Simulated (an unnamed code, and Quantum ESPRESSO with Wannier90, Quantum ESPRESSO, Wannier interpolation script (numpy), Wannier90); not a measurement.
# Do two codes agree on the Hall response of PbSe?

Aim: run one cell of PbSe through two programs and see how far the Hall conductivities agree.

Main program and level: unnamed code, and Quantum ESPRESSO with Wannier90; PBE, plane waves, spinors with spin–orbit coupling; Wannier interpolation.

### Step 1. Starting point

It takes space group Fm-3m (No. 225, cubic). Conventional cell: a = 6.121 Å, b = 6.121 Å, c = 6.121 Å, α = 90.00°, β = 90.00°, γ = 90.00°. Pb has 6 Se at 3.06 Å nearest. Nearest to Se lie 6 Pb at 3.06 Å. Farther neighbours and most contacts between anions are not listed.

As a file:

```cif
data_structure
_symmetry_space_group_name_H-M 'Fm-3m'
_symmetry_Int_Tables_number 225
_cell_length_a 6.1213
_cell_length_b 6.1213
_cell_length_c 6.1213
_cell_angle_alpha 90.000
_cell_angle_beta 90.000
_cell_angle_gamma 90.000
_cell_volume 229.37
loop_
_atom_site_label
_atom_site_type_symbol
_atom_site_symmetry_multiplicity
_atom_site_Wyckoff_symbol
_atom_site_fract_x
_atom_site_fract_y
_atom_site_fract_z
_atom_site_occupancy
Pb1 Pb 4 a 0.00000 0.00000 0.00000 1
Se1 Se 4 b 0.50000 0.00000 0.00000 1
```

The cell is taken from the Crystallography Open Database. 

### Step 2. SCF on spinors, the unnamed code

Without spin–orbit coupling the spin Hall conductivity of a non-magnetic crystal vanishes, so the run uses two-component states. It also sets the energy scale for the windows of the Wannier step. A path through the zone is solved too, as a test for the model.

The input, input.yaml:

```yaml
crystal:
  lattice:
    - [0.0, 3.06065, 3.06065]
    - [3.06065, 0.0, 3.06065]
    - [3.06065, 3.06065, 0.0]
  atoms:
    - { symbol: Pb, position: [0.0, 0.0, 0.0] }
    - { symbol: Se, position: [0.5, 0.5, 0.5] }
kpoints:
  mp_grid: { grid: [6, 6, 6] }
  band_path:
    path:
      - [0.0, 0.0, 0.0]
      - [0.5, 0.0, 0.5]
      - [0.625, 0.25, 0.625]
      - [0.375, 0.375, 0.75]
      - [0.0, 0.0, 0.0]
      - [0.5, 0.5, 0.5]
    npoints: 15
scf:
  occupations: { method: fermi_dirac, width: 0.05 }
  n_extra_bands: 8
  max_iter: 120
hamiltonian:
  xc: pbe
  pseudopotentials: { kind: nc_fr }
magnetization:
  noncollinear: true
  spin_orbit: true
basis:
  ecutwfc: 940.0
output:
  write_bands: true
  eigenvalues: true
checkpoint:
  write: ck
```

The run is started by

```bash
> dft run input.yaml --threads 2 --pin off --max-ram 6144MiB --backend cpu --events-out ev --progress --plain --runs-dir out
```

Numbers of over 12 decimals in the logs are rounded to 6 here.

What it wrote:

```text
Warning: basis.ecutwfc = 940 eV is below the records' recommended 1170.089609 eV, and the density's cutoff is lower with it unless basis.ecutrho_ratio is high enough to keep the records' density cutoff: compare with a run at a higher cutoff
scf.n_extra_bands = 8 over 30 filled bands (N_el = 30.0): the run solves 38 bands
Engine: dft, aarch64-unknown-linux-gnu
Pseudopotentials: kind: nc_fr
[...]
k-point 0: bands = [... 26 lower, 7.7529, 7.7529, 7.7529, 7.7529, 12.5448, 12.5448, 14.9068, 14.9068, ... 4 higher]
  k-point 1: bands = [... 26 lower, 7.8083, 7.8083, 8.1099, 8.1099, 11.6571, 11.6571, 13.2722, 13.2722, ... 4 higher]
  k-point 2: bands = [... 26 lower, 7.9600, 7.9600, 8.7788, 8.7788, 10.2926, 10.2926, 11.5828, 11.5828, ... 4 higher]
  k-point 15: bands = [... 26 lower, 5.6349, 5.6349, 7.8117, 7.8117, 12.1518, 12.1518, 13.9083, 13.9083, ... 4 higher]
[key lines of the parts left out:]
SCF converged after 7 iterations
Magnetization: |M| = 0.0000 μB,  M = (+0.0000, +0.0000, +0.0000) μB
Free energy (F): -5210.496960 eV
Fermi energy:    9.393974 eV
```

The job ended after 33 s (2 threads of Arm Neoverse V1, shared host; peak memory 0.74 GiB; 65 s of CPU time).

This step gave:

| Item | Value |
| --- | --- |
| Fermi energy | 9.394 eV |
| gap, the smaller of mesh and path | 0.194 eV |

The run, held to time reversal, converged; its Fermi energy lies at 9.39 eV on this program's zero.

The cutoff lies under the one recommended for these potentials, to save time; total energies need not be converged at it.

### Step 3. Wannier functions

The dense sums are done on a tight-binding model made from this coarse mesh. The frozen window covers the Fermi energy, where the model has to be best; the outer window reaches high to give the trial orbitals states to project on.

Trial orbitals: Pb 6s, Pb 6p, Se 4s and Se 4p (16 spinor functions). The windows are counted from the Fermi energy of the run before: outer to 11.2 eV above it, frozen to 2.0 eV.

input.yaml, the sections that differ from step 2:

```yaml
kpoints:
  mp_grid: { grid: [6, 6, 6] }
checkpoint:
  read: ck
  post_process_only: true
output:
  wannier:
    kmesh: [4, 4, 4]
    projections:
      - { species: Pb, l: s, shell: 6 }
      - { species: Pb, l: p, shell: 6 }
      - { species: Se, l: s, shell: 4 }
      - { species: Se, l: p, shell: 4 }
    seedname: w
    disentanglement: { window: [-4.31, 20.65], frozen_window: [-4.31, 11.38] }
# crystal, scf, hamiltonian, magnetization, basis: as in step 2
```

What it wrote:

```text
[...]
Crystal: 2 atoms, lattice volume = 57.342 Å³
Basis set: ecut = 940 eV, 3719 PW (Γ)
Bands: 38, of which v1, the nominal top of the filled ones, is band 30 counted from 1 (29 counted from 0)
Symmetry: 48 space group operations + 48 with time reversal
[...]
k-points: 16 of 216
Projection manifold: j_resolved (fully-relativistic pseudo-atomic orbitals)
[...]
--- Band table (eV; the first three rows and the last of 16) ---
  k-point 0: bands = [... 26 lower, 7.7529, 7.7529, 7.7529, 7.7529, 12.5448, 12.5448, 14.9068, 14.9068, ... 4 higher]
  k-point 1: bands = [... 26 lower, 7.8083, 7.8083, 8.1099, 8.1099, 11.6571, 11.6571, 13.2722, 13.2722, ... 4 higher]
  k-point 2: bands = [... 26 lower, 7.9600, 7.9600, 8.7788, 8.7788, 10.2926, 10.2926, 11.5828, 11.5828, ... 4 higher]
  k-point 15: bands = [... 26 lower, 5.6349, 5.6349, 7.8117, 7.8117, 12.1518, 12.1518, 13.9083, 13.9083, ... 4 higher]
[key lines of the parts left out:]
Magnetization: |M| = 0.0000 μB,  M = (+0.0000, +0.0000, +0.0000) μB
Free energy (F): -5210.496960 eV
Fermi energy:    9.393974 eV
```

Wall time 53 s (2 threads); peak memory 0.81 GiB.

The run warns that some states missed the solver's threshold; the test on the path below shows whether that reached the model.

The run wrote the overlaps, projections and energies for the next step.

### Step 4. Berry-phase sums

Now the model is summed over the zone. Several meshes show the convergence; the finer ones use the symmetry of the state to skip equivalent points.

A script picks the subspace from the projections, lowers the spread by a short descent, and takes spin and orbital operators from the orthonormalised projections. Pairs of states closer than 0.02 eV are damped in the spin and orbital sums (the key broadening serves the optics alone). Meshes are rounded to multiples of the Wannier mesh, and the results are averaged over the point group, which imposes its zeros and equalities. The tops of the windows are set anew from the energies on the Wannier mesh. 

The input, berry.in:

```
seed = w
model = projections
fermi_energy = 9.39394
temperature = 300
threads = 2
meshes = 28 28 28  60 60 60  88 88 88
reduce_mesh = true
outer_window = -4.31 18.52
frozen_window = -4.31 11.63
subspace_iterations = 15
spread_steps = 150
start = atomic
broadening = 0.2
bands_file = bands.tsv
path = 0 0 0  0.5 0 0.5  0.625 0.25 0.625  0.375 0.375 0.75  0 0 0  0.5 0.5 0.5
check_window = 1.6
```

The run is started by

```bash
> python berry.py berry.in
```

What it wrote:

```text
Wannier interpolation of Berry-phase quantities

 bands 50, functions 16, k-points 64 (4 4 4), neighbours 8
 states in the outer window: 18 to 26; frozen: 10 to 14
 subspace: Omega_I = 23.0863 A^2 after 7 iterations; least singular value of the projections 5.64e-01; spread descent 14 steps; share on the trial orbitals 0.9993
 total spread 33.0487 A^2
   n      centre (A)                     spread (A^2)
   1    0.0000    0.0000    0.0000     1.5173
   2    0.0000    0.0000    0.0000     1.5173
   3    0.0000    0.0000    0.0000     2.8651
   4    0.0000    0.0000    0.0000     2.8651
   5    0.0000    0.0000    0.0000     2.8652
   6    0.0000    0.0000    0.0000     2.8652
[...]
sums are averaged over 96 operations of the point group (48 with time reversal)

 bands on the path within 1.6 eV of the Fermi level: miss against the run's own, r.m.s. 15.0 meV, largest 42 meV (310 levels)
 model ready after 1 s

 anomalous Hall conductivity at the Fermi level (S/cm)
   mesh            T = 0: yz          zx          xy    |  T: yz          zx          xy       seconds   points summed
   28   28   28          0.0         0.0         0.0  |         0.0         0.0         0.0       7.3     21952
   60   60   60          0.0         0.0         0.0  |         0.0         0.0         0.0       2.7      7680
   88   88   88          0.0         0.0         0.0  |         0.0         0.0         0.0       7.0     20992
 mesh 28 28 28: spin Hall z:xy x:yz y:zx     238.4     238.4     238.4; orbital      -8.1      -8.1      -8.1; Nernst   0.000   0.000   0.000
 mesh 60 60 60: spin Hall z:xy x:yz y:zx     238.9     238.9     238.9; orbital      -8.4      -8.4      -8.4; Nernst   0.000   0.000   0.000
 mesh 88 88 88: spin Hall z:xy x:yz y:zx     238.9     238.9     238.9; orbital      -8.4      -8.4      -8.4; Nernst   0.000   0.000   0.000
 largest part removed by the averaging on the shifted mesh 28 28 28 (noise of model and mesh): ahc 0, shc 1, ohc 1

 at the Fermi level, T = 300 K: states below 10.000, density of states 0.001 /eV a cell
[...]
plasma energies xx yy zz (eV):    0.053    0.053    0.053
[...]
spin Hall conductivity ((hbar/e) S/cm); rows current, columns field
   x         0.0        0.0        0.0
             0.0        0.0      238.9
             0.0     -238.9        0.0
   y         0.0        0.0     -238.9
             0.0        0.0        0.0
           238.9        0.0        0.0
   z         0.0      238.9        0.0
          -238.9        0.0        0.0
             0.0        0.0        0.0
 orbital (atom-centred) Hall conductivity ((hbar/e) S/cm); rows current, columns field
   x         0.0        0.0        0.0
             0.0        0.0       -8.4
             0.0        8.4        0.0
   y         0.0        0.0        8.4
             0.0        0.0        0.0
            -8.4        0.0        0.0
   z         0.0       -8.4        0.0
             8.4        0.0        0.0
             0.0        0.0        0.0
[...]
done after 18 s
```

Run time: 18 s. Hardware: 2 threads; peak memory 0.15 GiB.

The model follows the run's bands within 1.6 eV of the Fermi energy to 15 meV r.m.s. and 42 meV at worst, inside the 50 and 400 meV that were set as limits.

On the meshes from coarse to fine the spin Hall component z:xy at 300 K reads 238, 239 and 239 (hbar/e) S/cm. The last step changes it by under 1 %, so at the Fermi energy the sum has settled for this model.

T = 300 K, mesh [88, 88, 88]. Spin Hall conductivity, z:xy = x:yz = y:zx against shift of the Fermi energy, zero at the neutral filling:

shift of the Fermi energy (eV), spin Hall conductivity, z:xy = x:yz = y:zx ((hbar/e) S/cm) and a bar from the least value:
```
    -1.50        350 ############################
    -1.40        358 #############################
    -1.30        363 ##############################
    -1.20        358 #############################
    -1.10        350 ############################
    -1.00        339 ###########################
    -0.90        327 #########################
    -0.80        317 ########################
    -0.65        285 ####################
    -0.55        252 ###############
    -0.45        213 ##########
    -0.35        171 ####
    -0.25        164 ###
    -0.15        202 #########
    -0.05        237 #############
     0.00        239 ##############
     0.05        237 #############
     0.15        204 #########
     0.25        161 ###
     0.35        142 #
     0.45        138 
     0.55        141 
     0.65        150 ##
     0.80        175 #####
     0.90        196 ########
     1.00        211 ##########
     1.10        223 ###########
     1.20        232 #############
     1.30        239 #############
     1.40        243 ##############
     1.50        245 ##############
```

### Step 5. Self-consistent run, Quantum ESPRESSO

The second program starts from the same cell.

The input, scf.in:

```
&control
  calculation = 'scf', prefix = 'w', outdir = './tmp', pseudo_dir = './pseudo'
/
&system
  ibrav = 0, nat = 2, ntyp = 2
  ecutwfc = 73
  occupations = 'smearing', smearing = 'mv', degauss = 0.009996
  nbnd = 39
  noncolin = .true., lspinorb = .true.
/
&electrons
  conv_thr = 1e-09, mixing_beta = 0.7, mixing_mode = 'plain', electron_maxstep = 100
/
CELL_PARAMETERS angstrom
 0.00000000 3.06065000 3.06065000
 3.06065000 0.00000000 3.06065000
 3.06065000 3.06065000 0.00000000
ATOMIC_SPECIES
 Pb 1.0 Pb.upf
 Se 1.0 Se.upf
ATOMIC_POSITIONS crystal
 Pb 0.00000000 0.00000000 0.00000000
 Se 0.50000000 0.50000000 0.50000000
K_POINTS automatic
 6 6 6 0 0 0
```

The run is started by

```bash
> OMP_NUM_THREADS=1 mpirun -n 2 pw.x -nk 2 -in scf.in > scf.out
```

What it wrote:

```text
[excerpt: banner, timings and solver notes left out]
Program PWSCF v.7.5 starts
     bravais-lattice index     =            0
     lattice parameter (alat)  =       8.1795  a.u.
     unit-cell volume          =     386.9614 (a.u.)^3
     number of atoms/cell      =            2
     number of atomic types    =            2
     number of electrons       =        30.00
     number of Kohn-Sham states=           39
[...]
Called by electrons:
     Called by c_bands:
     Called by *egterg:
     Called by h_psi:
     General routines
     Parallel routines
=------------------------------------------------------------------------------=
   JOB DONE.
=------------------------------------------------------------------------------=
=------------------------------------------------------------------------------=
   JOB DONE.
=------------------------------------------------------------------------------=
[key lines of the parts left out:]
!    total energy              =    -382.97046672 Ry
the Fermi energy is     9.3974 ev
convergence has been achieved in   8 iterations
```

Numbers from this step:

| Quantity | Value |
| --- | --- |
| Fermi energy | 9.397 eV |

The run, held to time reversal, converged; its Fermi energy lies at 9.40 eV on this program's zero.

### Step 6. States on the Wannier mesh

This interface needs every point of a uniform mesh, without symmetry, and many empty states for the outer window.

The input, nscf.in:

```
&control
  calculation = 'nscf', prefix = 'w', outdir = './tmp', pseudo_dir = './pseudo', verbosity = 'low'
/
&system
  ibrav = 0, nat = 2, ntyp = 2
  ecutwfc = 73
  occupations = 'smearing', smearing = 'mv', degauss = 0.009996
  nbnd = 46
  noncolin = .true., lspinorb = .true.
  nosym = .true., noinv = .true.
/
&electrons
  conv_thr = 1e-09, mixing_beta = 0.7, mixing_mode = 'plain', electron_maxstep = 100, diago_full_acc = .true.
/
CELL_PARAMETERS angstrom
 0.00000000 3.06065000 3.06065000
 3.06065000 0.00000000 3.06065000
 3.06065000 3.06065000 0.00000000
ATOMIC_SPECIES
 Pb 1.0 Pb.upf
 Se 1.0 Se.upf
ATOMIC_POSITIONS crystal
 Pb 0.00000000 0.00000000 0.00000000
 Se 0.50000000 0.50000000 0.50000000
K_POINTS crystal
64
 0.0000000000 0.0000000000 0.0000000000 0.01562500
 0.0000000000 0.0000000000 0.2500000000 0.01562500
 0.0000000000 0.0000000000 0.5000000000 0.01562500
 ... (the rest of the uniform mesh)
```

The run is started by

```bash
> OMP_NUM_THREADS=1 mpirun -n 2 pw.x -nk 2 -in nscf.in > nscf.out
```

What it wrote:

```text
[excerpt: banner, timings and solver notes left out]
[banner, memory and clock lines left out]
     bravais-lattice index     =            0
     lattice parameter (alat)  =       8.1795  a.u.
     unit-cell volume          =     386.9614 (a.u.)^3
     number of atoms/cell      =            2
     number of atomic types    =            2
     number of electrons       =        30.00
     number of Kohn-Sham states=           46
     kinetic-energy cutoff     =      73.0000  Ry
     charge density cutoff     =     292.0000  Ry
[...]
-37.5589 -37.5589  -8.7085  -8.7085  -8.7018  -8.7018  -6.1547  -6.1547
    -6.1345  -6.1345  -6.1328  -6.1328  -3.7274  -3.7274   1.9689   1.9689
     7.4363   7.4363   7.8756   7.8756   8.4466   8.4466  10.9426  10.9426
    12.3387  12.3387  12.9418  12.9418  16.0573  16.0573  17.2456  17.2456
    17.2675  17.2675  20.6198  20.6198  21.2634  21.2634
     the Fermi energy is     9.3974 ev
     (compare with:     9.3974 eV, computed in scf)
     XML data file, pseudopotentials, collected wavefunctions
```

### Step 7. Overlaps, projections and spin matrices

Overlaps between neighbouring points give spreads and the position operator; the spin matrices serve the spin current.

The input, pw2wan.in:

```
&inputpp
  outdir = './tmp', prefix = 'w', seedname = 'w'
  write_mmn = .true., write_amn = .true., write_spn = .true., spn_formatted = .true.
/
```

The run is started by

```bash
> OMP_NUM_THREADS=1 mpirun -n 2 pw2wannier90.x -in pw2wan.in > pw2wannier90.out
```

What it wrote:

```text
[excerpt: banner, timings and solver notes left out]
[banner, memory and clock lines left out]
     Reading nscf_save data
     ./tmp/w.save/
     IMPORTANT: XC functional enforced from input :
     Exchange-correlation= PBE
                           (   1   4   3   4   0   0   0)
     Any further DFT definition will be discarded
     Please, verify this is what you really want
     Reading collected, re-writing distributed wavefunctions
      Spin CASE ( non-collinear )
  Wannier mode is: standalone
  -----------------
  *** Reading nnkp
  -----------------
[...]
0.000000    0.000000    0.000000  1  1  1    1.000000
[... cut ...]
  *** Compute  A projections
  Number of local k points =       64
  AMN calculated
  ---------------
  *** Compute  M
  ---------------
  Number of local k points =       64
  MMN calculated
  ------------------
  *** Compute  Spin
  ------------------
  Number of local k points =       64
  SPIN calculated
  *** Orbital terms are not computed
  *** SHC terms are not computed
  ----------------
  *** Write bands
  ----------------
  *** Plot info is not printed
  *** Parity info is not printed
  ------------
  *** Stop pp
  ------------
     Internal routines:
     Internal routines:
```

(Part 1 of 2 ends here.)

[Logs and program files are shortened in this print: banners, set-up blocks, solver, clock and traceback lines can be left out without a mark of their own.]

[Logs are printed without paths, hosts, clocks, repeated set-up lines and the standing remarks that a program may print on its own settings, such as how far it seeks lower states.]

[Hosts, paths, dates, database ids (printed as entryN), source tags and the programs' standing remarks are cut or masked in the printed files.]

[Where a cell is said to come from a database of computed structures, the database is the Materials Project.]

[Lattice constants of own cells that a recipe calls measured were typed without a cited source.]
